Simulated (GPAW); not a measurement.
**A GW run on KBr (Pm-3m) in GPAW, with inputs changed**

What do changed inputs do to GW on KBr (Pm-3m)?

Calculated with GPAW 26.7.0; LDA and many-body steps on it, plane waves.

### 1. Set-up

Symmetry: Pm-3m, No. 221, cubic system. Conventional cell: a = 4.043 Å, b = 4.043 Å, c = 4.043 Å, α = 90.00°, β = 90.00°, γ = 90.00°. Nearest to K lie 8 Br at 3.50 Å. Nearest to Br lie 8 K at 3.50 Å. Farther neighbours and most contacts between anions are not listed.

As a file:

```cif
data_structure
_symmetry_space_group_name_H-M 'Pm-3m'
_symmetry_Int_Tables_number 221
_cell_length_a 4.0435
_cell_length_b 4.0435
_cell_length_c 4.0435
_cell_angle_alpha 90.000
_cell_angle_beta 90.000
_cell_angle_gamma 90.000
_cell_volume 66.11
loop_
_atom_site_label
_atom_site_type_symbol
_atom_site_symmetry_multiplicity
_atom_site_Wyckoff_symbol
_atom_site_fract_x
_atom_site_fract_y
_atom_site_fract_z
_atom_site_occupancy
K1 K 1 a 0.00000 0.00000 0.00000 1
Br1 Br 1 b 0.50000 0.50000 0.50000 1
```

The cell and positions are those that the Materials Project relaxed with its own functionals (PBE, PBE+U or r2SCAN), kept fixed. This is not the form that KBr usually takes at ambient conditions.

### 2. Base

This step: GPAW 26.7.0; G0W0 on LDA, plane waves, PAW.

G0W0 replaces the xc potential by the self-energy, built once from these orbitals. Only a window of levels is corrected, while the sums run over the empty bands that the input names.

File run.py:

```python
import json
import numpy as np
from gpaw.mpi import world
from gpaw.response.g0w0 import G0W0

gw = G0W0('full.gpw',
    filename='gw',
    kpts=[0, 7],
    bands=(6, 10),
    ecut=60,
    nbands=69,
    integrate_gamma='WS',
    ppa=True)
gw.calculate()
res = {mode: {k: v for k, v in r.items() if k != 'sigma_eskwn'}
       for mode, r in gw.all_results.items()}

if world.rank == 0:
    with open('result.json', 'w') as f:
        json.dump(res, f, default=lambda x: x.tolist())
```

On the command line:

```sh
$ mpirun -n 4 gpaw python run.py
```

Numbers of over 12 decimals in the logs are rounded to 6 here.

The program printed:

```text
Using integrator: PointIntegrator
FrequencyGridDescriptor(from 0.000+0.000j to 0.000+27.211j eV, 2 points)
Nonperiodic BCs:  [False False False]
Using integrator: PointIntegrator
FrequencyGridDescriptor(from 0.000+0.000j to 0.000+27.211j eV, 2 points)
Nonperiodic BCs:  [False False False]
  ___  _ _ _
 |   || | | |
 | | || | | |
 |__ ||_____|
 |___|

BZ k-points: Symmetries present (total): 48

  [... matrices ...]
64 k-points: 4 x 4 x 4 Monkhorst-Pack grid + [1/8,1/8,1/8]
10 k-points in the irreducible part of the Brillouin zone
       k-points in crystal coordinates                weights
   0:     0.00000000    0.00000000    0.00000000          1/64
   1:     0.25000000    0.00000000    0.00000000          6/64
   2:     0.25000000    0.25000000    0.00000000         12/64
   3:     0.25000000    0.25000000    0.25000000          8/64
   4:     0.50000000    0.00000000    0.00000000          3/64
   5:     0.50000000    0.25000000    0.00000000         12/64
   6:     0.50000000    0.25000000    0.25000000         12/64
   7:     0.50000000    0.50000000    0.00000000          3/64
   8:     0.50000000    0.50000000    0.25000000          6/64
   9:     0.50000000    0.50000000    0.50000000          1/64

Distributing spins, k-points and bands (1 x 2 x 4) over 4 processes
Number of blocks: 1

Quasi particle states:
k-points (IBZ indices): [0, 7]
Band range: (6, 10)
  [... matrices ...]
Computational parameters:
Plane wave cut-off: 60 eV
Number of bands: 69
Coulomb cutoff: None
Broadening: 0.1 eV

fxc modes: GW
Kernel: RPA
Using Godby-Needs plasmon-pole approximation:
  Fitting energy: i*E0, E0 = 1.000 Hartree
Summing all q:

Calculating screened Coulomb potential
No Coulomb truncation
FrequencyGridDescriptor(from 0.000+0.000j to 0.000+27.211j eV, 2 points)
Removing empty qpoint cache files...

Calculating chi0 body with:
    Ground state adapter containing:
    Number of spins: 1
    Number of kpoints: 64
    Number of irreducible kpoints: 10
    Number of completely occupied states: 8
    Number of partially occupied states: 8
    Occupied states memory: 0.9765625 M / cpu

    Linear response parametrization:
    q_c: [0.0, 0.0, 0.0]
    Number of frequency points: 2
    Planewave cutoff: 60.0
    Number of bands: 69
    Number of planewaves: 81
    Broadening (eta): 1e-06
    comm.size: 4
    kncomm.size: 4
    blockcomm.size: 1

    Memory estimate of potentially large arrays:
        chi0_wGG: 0.200226 M / cpu
Integrating chi0 body.

Symmetries of q_c:
    Direct symmetries (Uq -> q): 48
    Indirect symmetries (TUq -> q): 0
In total 48 allowed symmetries.

  [... matrices ...]
10 groups of equivalent kpoints. 84.375% reduction.

Integral kind: response function
Integrating chi0 head and wings.

Symmetries of q_c:
    Direct symmetries (Uq -> q): 48
    Indirect symmetries (TUq -> q): 0
In total 48 allowed symmetries.

  [... matrices ...]
10 groups of equivalent kpoints. 84.375% reduction.

Integral kind: response function wings

Calculating chi0 body with:
    Ground state adapter containing:
    Number of spins: 1
    Number of kpoints: 64
    Number of irreducible kpoints: 10
    Number of completely occupied states: 8
    Number of partially occupied states: 8
    Occupied states memory: 0.9765625 M / cpu

    Linear response parametrization:
[... the further q-points ...]

Results:
f:      Occupation numbers
eps:     KS-eigenvalues [eV]
vxc:     KS vxc [eV]
exx:     Exact exchange [eV]
sigma:   Self-energies [eV]
dsigma:  Self-energy derivatives
Z:       Renormalization factors
qp:      QP-energies [eV]

k-point 0 (0): (0.000, 0.000, 0.000)                GW
band       f     eps     vxc     exx   sigma  dsigma       Z      qp
                                                                   GW
   6   1.000   0.362 -15.832 -19.366   2.154  -0.222   0.818  -0.766
   7   1.000   0.362 -15.832 -19.366   2.154  -0.222   0.818  -0.766
   8   0.000   4.110  -9.417  -5.070  -2.993  -0.160   0.862   5.277
   9   0.000   6.223  -8.797  -3.883  -3.063  -0.161   0.861   7.817

k-point 1 (7): (0.500, 0.500, 0.000)                GW
band       f     eps     vxc     exx   sigma  dsigma       Z      qp
                                                                   GW
   6   1.000  -0.791 -14.390 -18.337   2.285  -0.227   0.815  -2.146
   7   1.000   0.631 -16.205 -19.663   2.141  -0.221   0.819  -0.447
   8   0.000   5.545  -8.463  -3.866  -3.062  -0.159   0.863   6.869
   9   0.000   6.868 -10.029  -4.860  -3.113  -0.157   0.864   8.645
```

Run time: 9.4 s. Hardware: 4 MPI ranks of Arm Neoverse V2, shared host; peak memory 0.98 GiB; 37 s of CPU time.

This step gave:

| Item | Value |
| --- | --- |
| G0W0 gap on the points computed | 5.724 eV |
| least direct G0W0 gap on the computed points | 6.044 eV |
| Z at the valence top | 0.8191 |
| Z at the conduction bottom | 0.8622 |
| starting gap on the mesh | 3.479 eV |
| k of the valence top | 0.5, 0.5, 0 |
| k of the conduction bottom | 0, 0, 0 |

The gap on the mesh goes from 3.48 eV to 5.72 eV, a correction of +2.25 eV.

### 3. Unknown kernel

This step: G0W0 with a vertex from the B3LYP kernel on LDA, plane waves, PAW.

run.py: that of step 2 with these lines changed.

```diff
@@ -9,6 +9,7 @@
     bands=(6, 10),
-    ecut=60,
-    nbands=69,
+    ecut=80,
+    nbands=107,
     integrate_gamma='WS',
-    ppa=True)
+    ppa=True,
+    xc='B3LYP')
 gw.calculate()
```

On the command line:

```sh
$ mpirun -n 4 gpaw python run.py
```

The program printed:

```text
Using integrator: PointIntegrator
FrequencyGridDescriptor(from 0.000+0.000j to 0.000+27.211j eV, 2 points)
Nonperiodic BCs:  [False False False]
Using integrator: PointIntegrator
FrequencyGridDescriptor(from 0.000+0.000j to 0.000+27.211j eV, 2 points)
Nonperiodic BCs:  [False False False]

--- the script ended with ---
AttributeError: 'XCFlags' object has no attribute 'xc'
```

Run time: 12 s. Hardware: 4 MPI ranks; peak memory 0.54 GiB.

The run stopped with an error after 12 s.

The program's words: AttributeError: 'XCFlags' object has no attribute 'xc'

The fault put into this input: unknown kernel.

### 4. Side by side

Times are wall times on 4 MPI ranks of Arm Neoverse V2, shared host, good to a factor of about two.

| run | mesh | bands | screening cutoff (eV) | DFT gap (eV) | gap on the mesh (eV) | direct (eV) | time |
| --- | --- | --- | --- | --- | --- | --- | --- |
| base | 4×4×4 | 69 | 60 | 3.479 | 5.724 | 6.044 | 9.4 s |

### 5. Results

```
base         : 5.724 eV
known limits : not at the basis limit; no spin-orbit coupling; coarse k mesh
```

**Reading.** Bands and cutoff are finite, so the gap is not at the basis limit. The miss can reach some tenths of an eV and take either sign; the mesh is an error of its own. These stock PAW sets were not made for GW; the filled d or f shell of Br lies in the frozen core, which bears on start and correction. In the G0W0 run levels were corrected at 2 k points alone, so a gap called «on the mesh» is the least over those, and an edge elsewhere would be missed. The 4×4×4 mesh is coarse for this cell, which bears on the long-range parts of exchange and screening. The many-body steps are scalar-relativistic: spin-orbit coupling is not in them.

[Paths, hosts, dates, memory and timing lines, banners, echoed tables and standing remarks are left out of the program output.]

[Logs are printed without paths, hosts, clocks, repeated set-up lines and the standing remarks that a program may print on its own settings, such as how far it seeks lower states.]

[Runs of the session that timed out or met a known fault of the program may be left out.]

[Hosts, paths, dates, database ids (printed as entryN), source tags and the programs' standing remarks are cut or masked in the printed files.]
